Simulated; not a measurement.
# ThB6 (Pm-3m) as a conductor: channels at the Fermi level

Is ThB6 (Pm-3m) a good ballistic conductor?

Main program and level: unnamed code; plane-wave DFT, PBEsol, PAW files; ballistic transport by layer matching (Landauer), zero bias.

## Step 1: Starting point

Symmetry: Pm-3m, No. 221, cubic system. Conventional cell: a = 4.109 Å, b = 4.109 Å, c = 4.109 Å, α = 90.00°, β = 90.00°, γ = 90.00°. Nearest to Th lie 24 B at 3.02 Å. B has 6 B at 1.62 to 2.48 Å and 4 Th at 3.02 Å nearest. Farther neighbours are not listed.

## Step 2: The bulk crystal

A single point of the primitive cell comes first: the pressure and the density of states show where the cell and the Fermi level stand.

input.yaml

```yaml
crystal:
  lattice:
    - [4.10898358, 0.0, 0.0]
    - [0.0, 4.10898358, 0.0]
    - [0.0, 0.0, 4.10898358]
  atoms:
    - { symbol: Th, position: [0.0, 0.0, 0.0] }
    - { symbol: B, position: [0.80235306, 0.5, 0.5] }
    - { symbol: B, position: [0.19764694, 0.5, 0.5] }
    - { symbol: B, position: [0.5, 0.5, 0.80235306] }
    - { symbol: B, position: [0.5, 0.5, 0.19764694] }
    - { symbol: B, position: [0.5, 0.19764694, 0.5] }
    - { symbol: B, position: [0.5, 0.80235306, 0.5] }
hamiltonian:
  xc: pbesol
scf:
  occupations: { method: methfessel_paxton, width: 0.05 }
kpoints:
  mp_grid: { grid: [10, 10, 10] }
output:
  dos: { projected: false, e_range: [-8, 6], de: 0.05 }
  forces: true
  stress: true
  write_potential: true
  write_density: true
  volumetric_format: npy
  elf: true
```

Run with:

```sh
dft run input.yaml --threads 4 --pin off --max-ram 8192MiB --backend cpu --events-out ev --progress --plain --runs-dir out
```

Numbers of over 12 decimals in the logs are rounded to 6 here.

The program printed:

```text
Engine: dft, x86_64-unknown-linux-gnu
Pseudopotentials: kind: paw
Pseudopotential: Th, paw, valence charge 12, recommended cutoff 420 eV (normal), Th.paw
Pseudopotential: B, paw, valence charge 3, recommended cutoff 420 eV (normal), B.paw
Functional definition: PBEsol
  exchange = pbesol_x
  correlation = pbesol_c
Crystal: 7 atoms, lattice volume = 69.375 Å³
Basis set: ecut = 420 eV, 1357 PW (Γ), exchange–correlation on 60×60×60 points (8 copies of the dense FFT grid, shifted against one another)
Bands: 22, of which v1, the nominal top of the filled ones, is band 15 counted from 1 (14 counted from 0)
Symmetry: 48 space group operations
Space group: Pm-3m (ITA 221), of the structure as read, at distance tolerance 4.1e-5 Å
k-points: 56 of 1000
Non-local potential: Th, projectors of the file, l = 0: 3, l = 1: 2, l = 2: 2, l = 3: 3
Non-local potential: B, projectors of the file, l = 0: 2, l = 1: 2, l = 2: 1
PAW form: soft (Blöchl's): semilocal exchange-correlation on the pseudo side does not see the compensation charge
PAW frozen core: Th, regenerated for the run's functional, and the local potential with it (the file was generated under x = pbe(κ = 0.804, μ = 0.219515), c = pbe(β = 0.066725))
PAW frozen core: B, regenerated for the run's functional, and the local potential with it (the file was generated under x = pbe(κ = 0.804, μ = 0.219515), c = pbe(β = 0.066725))
PAW one-centre angular grid: Th, 590 points (default); XC on 64 Gauss nodes
PAW one-centre angular grid: B, 110 points (default); XC on 64 Gauss nodes
Initial density: superposition of atomic densities (neutral atoms: chi_scale 0, normalization atom), corrected by the library's trained network
Initial wavefunctions: pseudopotential atomic-orbital guess
Functional: x = pbesol(κ = 0.804, μ = 0.123457), c = pbesol(β = 0.046)
SCF iter   1: F=—  HF=-13975.578647 eV  |F-HF|=—  |Δ(HF+E_count)|=         —  Δρ=3.59e-3  dr2=1.61e-2  ethr=1.77e-3  ⟨swp⟩=5.2  Hψ=5818  notcnv=0  defer=6
preconditioner: auto → Kerker (q_TF=auto, 2.373 Å⁻¹)  [metal: Δε(μ)=0.006 eV  Ē_g=10.948 eV  σ=0.050 eV  W_gap=0.11  n_scr=18 (ndim 8)  ℏωp=23.6 eV  f_vac=0.000  D(μ)=2.68/eV (n_scr^D=18)]
SCF iter   2: F=—  HF=-13975.574810 eV  |F-HF|=—  |Δ(HF+E_count)|=   3.84e-3  S|Δr|=    0.00e0  Δρ=1.98e-3  dr2=4.54e-3  ethr=5.37e-5  ⟨swp⟩=1.2  Hψ=1704  notcnv=0  defer=19
SCF iter   3: F=—  HF=-13975.573629 eV  |F-HF|=—  |Δ(HF+E_count)|=   1.18e-3  S|Δr|=    0.00e0  Δρ=2.93e-4  dr2=8.54e-5  ethr=1.51e-5  ⟨swp⟩=2.0  Hψ=2012  notcnv=0  defer=21
SCF iter   4: F=—  HF=-13975.573642 eV  |F-HF|=—  |Δ(HF+E_count)|=   1.29e-5  S|Δr|=    0.00e0  Δρ=7.72e-5  dr2=4.02e-6  ethr=2.85e-7  ⟨swp⟩=2.7  Hψ=2005  notcnv=0  defer=21
SCF iter   5: F=—  HF=-13975.573642 eV  |F-HF|=—  |Δ(HF+E_count)|=   2.31e-7  S|Δr|=    0.00e0  Δρ=1.92e-5  dr2=2.92e-7  ethr=1.34e-8  ⟨swp⟩=2.4  Hψ=1940  notcnv=0  defer=21
SCF iter   6: F=-13975.573642 eV  HF=-13975.573642 eV  |F-HF|=2.86e-10  |Δ(HF+E_count)|=   3.77e-8  S|Δr|=    0.00e0  Δρ=3.98e-6  dr2=9.16e-9  ethr=3.33e-10  ⟨swp⟩=14.0  Hψ=9255  notcnv=0
SCF 1 converged in 6 iterations: F = -13975.573642 eV  dr2 = 9.16e-9
  greatest PAW one-centre occupation: 0.978 electrons in one spin orbital (limit 2), on the Th atom at site 0 (counted from 0), in its partial waves of l = 0
SCF converged after 6 iterations
Stability not checked: this state was not tested for a lower state beside it, because cold or Methfessel-Paxton smearing, or corrected tetrahedra, fill the levels in a way that the test cannot read (fill_not_monotonic; see scf.lower_state_search)
Free energy (F): -13975.573642 eV
Harris-Foulkes:  -13975.573642 eV  (|F-HF|=2.86e-10)
Internal energy: -13975.573090 eV  (E = F + TS)
E sigma→0 (E₀):  -13975.573504 eV
Entropy (-TS):   -0.000552 eV (-0.079 meV/atom)
Fermi energy:    14.153742 eV
--- Per-component energies (eV) ---
  E_band       = 85.956777
  E_kinetic    = 531.052039
  E_local      = -399.720254  (includes V_loc(G=0)·N_el)
  E_nonlocal   = 231.469617
  E_hartree    = 100.542768
  E_xc         = -581.685012
  E_vxc        = -411.384398  (∫ρ·V_xc dr)
  E_paw        = -12329.119933  (= ΣΔE_a)
  E_vpaw       = -66.545462  (= ΣTr[D̂ρ^β])
  E_aug_tail   = -0.000018  (compensation charges beyond the density's cutoff)
  E_ewald      = -1528.337891
  E_core_change = 0.225594  (= ΣΔE_core)
  E_smearing   = -0.000552  (= −TS)
  E_closure    = 0.000000  (closes the sum)
  Σ components = -13975.573642   (vs F -13975.573642, Δ=0.00e0)
--- Forces (eV/Å), atoms counted from 1 ---
  atom   1  Th     0.00000000    -0.00000000     0.00000000
  atom   2  B      0.04489466    -0.00000000     0.00000000
  atom   3  B     -0.04489466     0.00000000     0.00000000
  atom   4  B     -0.00000000     0.00000000     0.04489466
  atom   5  B     -0.00000000     0.00000000    -0.04489466
  atom   6  B     -0.00000000    -0.04489466     0.00000000
  atom   7  B      0.00000000     0.04489466     0.00000000
  max |Σ_I F_I| component: 2.78e-17 eV/Å
--- Stress (GPa, compression-positive) ---
       -3.402544       0.000000       0.000000
        0.000000      -3.402544       0.000000
        0.000000       0.000000      -3.402544
  P = ⅓ Tr σ = -3.4025 GPa (-34.025 kbar)
--- Band table (eV; the first three rows and the last of 56) ---
  k-point 0: bands = [... 11 lower, 11.7726, 11.7726, 11.7726, 13.3544, 13.3544, 13.3544, 15.0696, 15.0696, ... 3 higher]
  k-point 1: bands = [... 11 lower, 11.4107, 11.4107, 11.7968, 12.9067, 13.7969, 13.7969, 15.1092, 15.4466, ... 3 higher]
  k-point 2: bands = [... 11 lower, 10.8537, 10.8537, 11.8617, 12.1274, 14.5227, 14.5227, 15.1814, 15.9133, ... 3 higher]
  k-point 55: bands = [... 11 lower, 11.3130, 11.3130, 11.3130, 15.1131, 15.6413, 15.6413, 15.6413, 15.7083, ... 3 higher]
```

Run time: 0.88 s. Hardware: 4 threads of AMD EPYC 9R45, shared host; peak memory 0.46 GiB; 2.8 s of CPU time.

Numbers from this step:

- free energy: -13975.5736 eV
- energy at zero smearing: -13975.5735 eV
- Fermi energy: 14.15 eV
- pressure: -3.403 GPa

The density of states has structure finer than the step of the table below, so its rows give means over 0.25 eV, whole bins alone (the curve runs from -8 to 1.7 eV). Peaks (eV: height): -6.200: 3.09, -5.100: 6.76, -4.650: 7.09, -3.950: 4.34, 0.650: 2.68.

Cut short of the highest computed levels, where the bands run out. Density of states against energy, zero at the Fermi level; means over each step:

```csv
energy (eV),density of states (states/eV a cell)
-7.75,0.386
-7.50,0.930
-7.25,1.56
-7.00,1.53
-6.75,1.68
-6.50,1.79
-6.25,2.25
-6.00,1.73
-5.75,2.25
-5.50,1.86
-5.25,2.71
-5.00,4.66
-4.75,3.64
-4.50,2.66
-4.25,2.49
-4.00,3.62
-3.75,3.40
-3.50,3.50
-3.25,2.44
-3.00,1.52
-2.75,0.758
-2.50,0.878
-2.25,0.692
-2.00,0.478
-1.75,0.518
-1.50,0.647
-1.25,0.814
-1.00,0.893
-0.75,0.753
-0.50,0.893
-0.25,1.30
0.00,1.76
0.25,2.31
0.50,2.55
0.75,2.17
1.00,1.92
1.25,2.92
1.50,4.72
```

Electrostatic potential energy in the ac plane at fractional y = 0.500, with atoms of B within 0.2 Å of it. With pseudopotentials it is smooth inside the atoms' cores, unlike the true potential.

Values in eV, 14 rows by 14 columns, each cell a mean:
```
 15  15  15  15  12   5  -9 -14  -4   8  14  15  15  15
 15  15  15  14   9  -7 -34 -41 -25  -1  12  15  15  15
 15  15  14  13   7 -15 -45 -50 -35  -7  11  14  15  15
 14  13  12  11   7  -7 -34 -41 -25  -2   9  11  12  14
 10   6  -5  -7   1   3  -5  -9  -1   4  -2  -7  -1   8
  5  -9 -32 -34 -15   2   6   6   6  -1 -25 -35 -25  -4
  0 -22 -47 -50 -29  -3   8   9   6  -9 -41 -50 -41 -14
  3 -16 -42 -44 -23   0   8   8   6  -5 -34 -45 -34  -9
  9   3 -12 -14  -2   4   0  -3   2   3  -7 -15  -7   5
 13  11   8   7   6  -2 -23 -29 -15   1   7   7   9  12
 15  15  14  13   7 -14 -44 -50 -34  -7  11  13  14  15
 15  15  15  14   8 -12 -42 -47 -32  -5  12  14  15  15
 15  15  15  15  11   3 -16 -22  -9   6  13  15  15  15
 15  15  15  15  13   9   3   0   5  10  14  15  15  15
```
Columns run along a (4.1 Å; values clipped at the 3rd and 97th percentile), rows up along c (4.1 Å). Atoms in or near the plane, at fractional coordinates: B at (0.80, 0.50), B at (0.20, 0.50), B at (0.50, 0.80), B at (0.50, 0.20).

ELF in the ac plane at fractional y = 0.500, with atoms of B within 0.2 Å of it. It is the smooth field of the valence electrons, not physical close to the nuclei.

Ten even steps from '_' (0.00) to '@' (0.92), each cell a mean:
```
....::==**%%%%%%%%##++--....
..::--==**++--::==++++==::..
----==++**==____..++**++==--
++++++##%%**::..==####**++++
%%##++**%%##++==**%%##++++##
@@##::::++**==--++**==..==%%
@@##____::==--::--==..__::%%
@@##..__==++----==++::__--%%
%%##==++####++==**##**==++%%
##****##%%##==::++%%%%******
======**##++____::**##++====
::::--==**==..__::++++==--::
....::==**##########++--::..
....::==##%%@@@@@@%%++--....
```
Columns run along a (4.1 Å), rows up along c (4.1 Å). Atoms in or near the plane, at fractional coordinates: B at (0.80, 0.50), B at (0.20, 0.50), B at (0.50, 0.80), B at (0.50, 0.20).

Valence density in the ac plane at fractional y = 0.500, with atoms of B within 0.2 Å of it. It is the smooth field of the valence electrons, not physical close to the nuclei.

Ten even steps from '0' (0.1 e/Å³) to '9' (1.0 e/Å³), each cell a mean:
```
00012589741000
00013576642100
00124643553210
12235766764321
44567777776544
77667755677567
99437644576369
88557754576478
55567776777655
22346777775432
01124653663211
00013554652100
00012589742000
00002589741000
```
Columns run along a (4.1 Å), rows up along c (4.1 Å). Atoms in or near the plane, at fractional coordinates: B at (0.80, 0.50), B at (0.20, 0.50), B at (0.50, 0.80), B at (0.50, 0.20).

The pressure of -3.4 GPa shows that this functional would shrink the cell, by an amount that the stiffness sets; the lattice is kept as given.

## Step 3: Current along the normal of (100)

The cell is set up so that its first two vectors span the (100) plane. A perfect crystal passes every channel, so the count of right-moving states at the Fermi level is the result. The mesh across the current, 18×18, is finer than the density's, because channels open and close sharply across the zone. Energies from -0.27 to 0.27 eV in steps of 0.036 eV cover the slope of the Fermi function at 300 K, so the program can form a conductance.

input.yaml

```yaml
crystal:
  lattice:
    - [4.10898358, 0.0, 0.0]
    - [0.0, 4.10898358, 0.0]
    - [0.0, 0.0, 4.10898358]
  atoms:
    - { symbol: Th, position: [0.0, 0.0, 0.0] }
    - { symbol: B, position: [0.5, 0.5, 0.19764694] }
    - { symbol: B, position: [0.5, 0.19764694, 0.5] }
    - { symbol: B, position: [0.19764694, 0.5, 0.5] }
    - { symbol: B, position: [0.80235306, 0.5, 0.5] }
    - { symbol: B, position: [0.5, 0.80235306, 0.5] }
    - { symbol: B, position: [0.5, 0.5, 0.80235306] }
hamiltonian:
  xc: pbesol
scf:
  occupations: { method: methfessel_paxton, width: 0.05 }
kpoints:
  mp_grid: { grid: [10, 10, 10] }
output:
  transmission:
    leads: [[0, 0]]
    kmesh: [18, 18]
    e_range: [-0.27, 0.27]
    de: 0.036
```

The program printed:

```text
[...]
Crystal: 7 atoms, lattice volume = 69.375 Å³
Basis set: ecut = 420 eV, 1357 PW (Γ)
Bands: 22, of which v1, the nominal top of the filled ones, is band 15 counted from 1 (14 counted from 0)
Symmetry: 48 space group operations
[...]
k-points: 56 of 1000
[...]
SCF iter   1: F=—  HF=-13975.578691 eV  |F-HF|=—  |Δ(HF+E_count)|=         —  Δρ=3.59e-3  dr2=1.61e-2  ethr=1.77e-3  ⟨swp⟩=5.3  Hψ=5835  notcnv=0  defer=6
[...]
SCF iter   6: F=-13975.573645 eV  HF=-13975.573645 eV  |F-HF|=4.46e-10  |Δ(HF+E_count)|=   3.43e-8  S|Δr|=    0.00e0  Δρ=3.91e-6  dr2=8.95e-9  ethr=3.33e-10  ⟨swp⟩=6.9  Hψ=3994  notcnv=0
SCF 1 converged in 6 iterations: F = -13975.573645 eV  dr2 = 8.95e-9
[...]
transmission: 48 of 440 steps passed
transmission: 88 of 440 steps passed
[...]
transmission: 440 of 440 steps passed
SCF converged after 6 iterations
[...]
Free energy (F): -13975.573645 eV
[...]
Internal energy: -13975.573093 eV  (E = F + TS)
E sigma→0 (E₀):  -13975.573507 eV
Entropy (-TS):   -0.000552 eV (-0.079 meV/atom)
Fermi energy:    14.153741 eV
[...]
--- Band table (eV; the first three rows and the last of 56) ---
  k-point 0: bands = [... 11 lower, 11.7726, 11.7726, 11.7726, 13.3544, 13.3544, 13.3544, 15.0696, 15.0696, ... 3 higher]
  k-point 1: bands = [... 11 lower, 11.4107, 11.4107, 11.7967, 12.9067, 13.7969, 13.7969, 15.1092, 15.4466, ... 3 higher]
  k-point 2: bands = [... 11 lower, 10.8537, 10.8537, 11.8617, 12.1274, 14.5227, 14.5227, 15.1814, 15.9133, ... 3 higher]
  k-point 55: bands = [... 11 lower, 11.3130, 11.3130, 11.3130, 15.1131, 15.6413, 15.6413, 15.6413, 15.7083, ... 3 higher]
--- Transmission ---
  basis      : 145 plane waves across, 8 finite elements along
  points     : 55, standing for a mesh of 18 x 18
  filling    : by the input's occupations and mesh, since the crystals that have channels conduct as metals do. If one of these is a semiconductor, that mesh has misplaced its level
  energies   : 16 from -0.270000 to 0.270000 eV about the Fermi level, 0.036000 eV apart; the leads are filled to 0.000000 eV, and channels, transmission and decay are at 0.018000 eV
  crystal 0  : B6Th1, at the sites [0, 0], period 4.1090 Å: whole cells are its period
    offset         : up to 0.0000 Å between an atom of the period and one for which it stands
    filled         : 1.5 meV under the level at which it is neutral
    channels       : 1.790123e0 a spin
    conductance    : 7.9718e14 S/m² at 300 K; may be off by some 0.0 % by where its bands' edges are placed, 6.7 % from the k-mesh, 0.1 % from the distance to neutral
    slowest decay  : 0.0144 /Å at (0.3333, 0.1667)
```

Run time: 63 s. Hardware: 4 threads; peak memory 0.6 GiB.

This step gave:

- cell area: 16.88 Å²
- ballistic conductance of the lead: 7.97e14 S/m²
- estimated errors of the lead's conductance: 0, 6.7, 0.1 % (band edges, k-mesh, distance from neutral)
- lead conductance per cell: 1.737 G₀

Per spin. Open channels, zone mean, lead against energy, zero at the Fermi level:

```csv
energy (eV),"open channels, zone mean, lead"
-0.270,1.49
-0.234,1.49
-0.198,1.48
-0.162,1.51
-0.126,1.56
-0.090,1.58
-0.054,1.58
-0.018,1.77
0.018,1.79
0.054,1.79
0.090,1.86
0.126,1.83
0.162,1.83
0.198,1.85
0.234,1.90
0.270,1.93
```

Open channels over k1 and k2. At -0.0180 eV from the Fermi level (the log's summary may quote the solved energy on the other side of it).

Values, 12 rows by 16 columns, each cell a mean:
```
0.33 0.56 1.33 1.19 1.00 1.00 1.26 1.33 1.33 1.33 1.22 1.00 1.00 1.22 1.33 0.44
1.00 1.22 2.00 1.85 2.04 1.00 1.63 2.00 2.00 2.00 1.44 1.22 1.96 1.89 2.00 1.11
1.00 1.00 1.44 2.63 3.00 3.00 2.48 2.04 2.00 2.07 2.56 3.00 3.00 2.56 1.30 1.00
1.00 1.00 1.00 1.89 3.00 3.00 3.00 2.70 2.07 2.74 3.00 3.00 3.00 1.67 1.00 1.00
1.00 1.22 2.00 2.00 2.37 2.89 2.74 2.07 2.00 2.15 2.78 2.85 2.30 2.00 2.00 1.11
1.00 1.22 2.00 2.00 2.00 2.22 2.07 2.00 2.00 2.00 2.11 2.19 2.00 2.00 2.00 1.11
1.00 1.22 2.00 2.00 2.19 2.78 2.48 2.04 2.00 2.07 2.56 2.70 2.15 2.00 2.00 1.11
1.00 1.07 1.11 1.56 2.85 3.00 3.00 2.70 2.07 2.74 3.00 3.00 2.81 1.33 1.19 1.04
1.00 1.00 1.56 2.81 3.00 3.00 2.74 2.07 2.00 2.15 2.78 3.00 3.00 2.78 1.37 1.00
1.00 1.15 1.78 2.15 2.70 1.67 1.78 2.00 2.00 2.00 1.67 1.89 2.63 2.11 1.74 1.07
0.67 0.89 1.67 1.37 1.00 1.00 1.52 1.67 1.67 1.67 1.44 1.00 1.00 1.44 1.67 0.78
0.00 0.22 1.00 1.00 1.00 1.00 1.00 1.00 1.00 1.00 1.00 1.00 1.00 1.00 1.00 0.11
```
Columns: k1 (b1) from -0.5 to 0.444; rows upwards: k2 (b2) from -0.5 to 0.444.

K parallel (0, 0); listed up to 1.5 Å⁻¹. Table of Im kz of the slowest decaying states by energy, zero at the Fermi level:

```csv
energy (eV),decay 1 (Å⁻¹),decay 2 (Å⁻¹),decay 3 (Å⁻¹),decay 4 (Å⁻¹)
-0.270,0.122,0.313,0.506,0.555
-0.234,0.124,0.311,0.502,0.548
-0.198,0.126,0.310,0.497,0.542
-0.162,0.128,0.309,0.493,0.535
-0.126,0.129,0.307,0.488,0.528
-0.090,0.131,0.305,0.483,0.521
-0.054,0.132,0.303,0.478,0.514
-0.018,0.132,0.301,0.474,0.507
0.018,0.133,0.299,0.469,0.499
0.054,0.133,0.297,0.463,0.492
0.090,0.133,0.294,0.458,0.484
0.126,0.133,0.291,0.453,0.476
0.162,0.133,0.288,0.447,0.468
0.198,0.132,0.285,0.442,0.459
0.234,0.131,0.282,0.436,0.450
0.270,0.130,0.278,0.430,0.441
```

The program's largest error estimate for it is 6.7 %, from the k-mesh.

By hand: G/A = G0 N/A = 7.748×10⁻⁵ S × 1.737 / 16.88×10⁻²⁰ m² = 0.797×10¹⁵ S/m², with N the thermal mean of the channels per spin.

(Part 1 of 2 ends here.)

[Logs are printed without paths, hosts, clocks, repeated set-up lines and the standing remarks that a program may print on its own settings, such as how far it seeks lower states.]

[Hosts, paths, dates, database ids (printed as entryN), source tags and the programs' standing remarks are cut or masked in the printed files.]
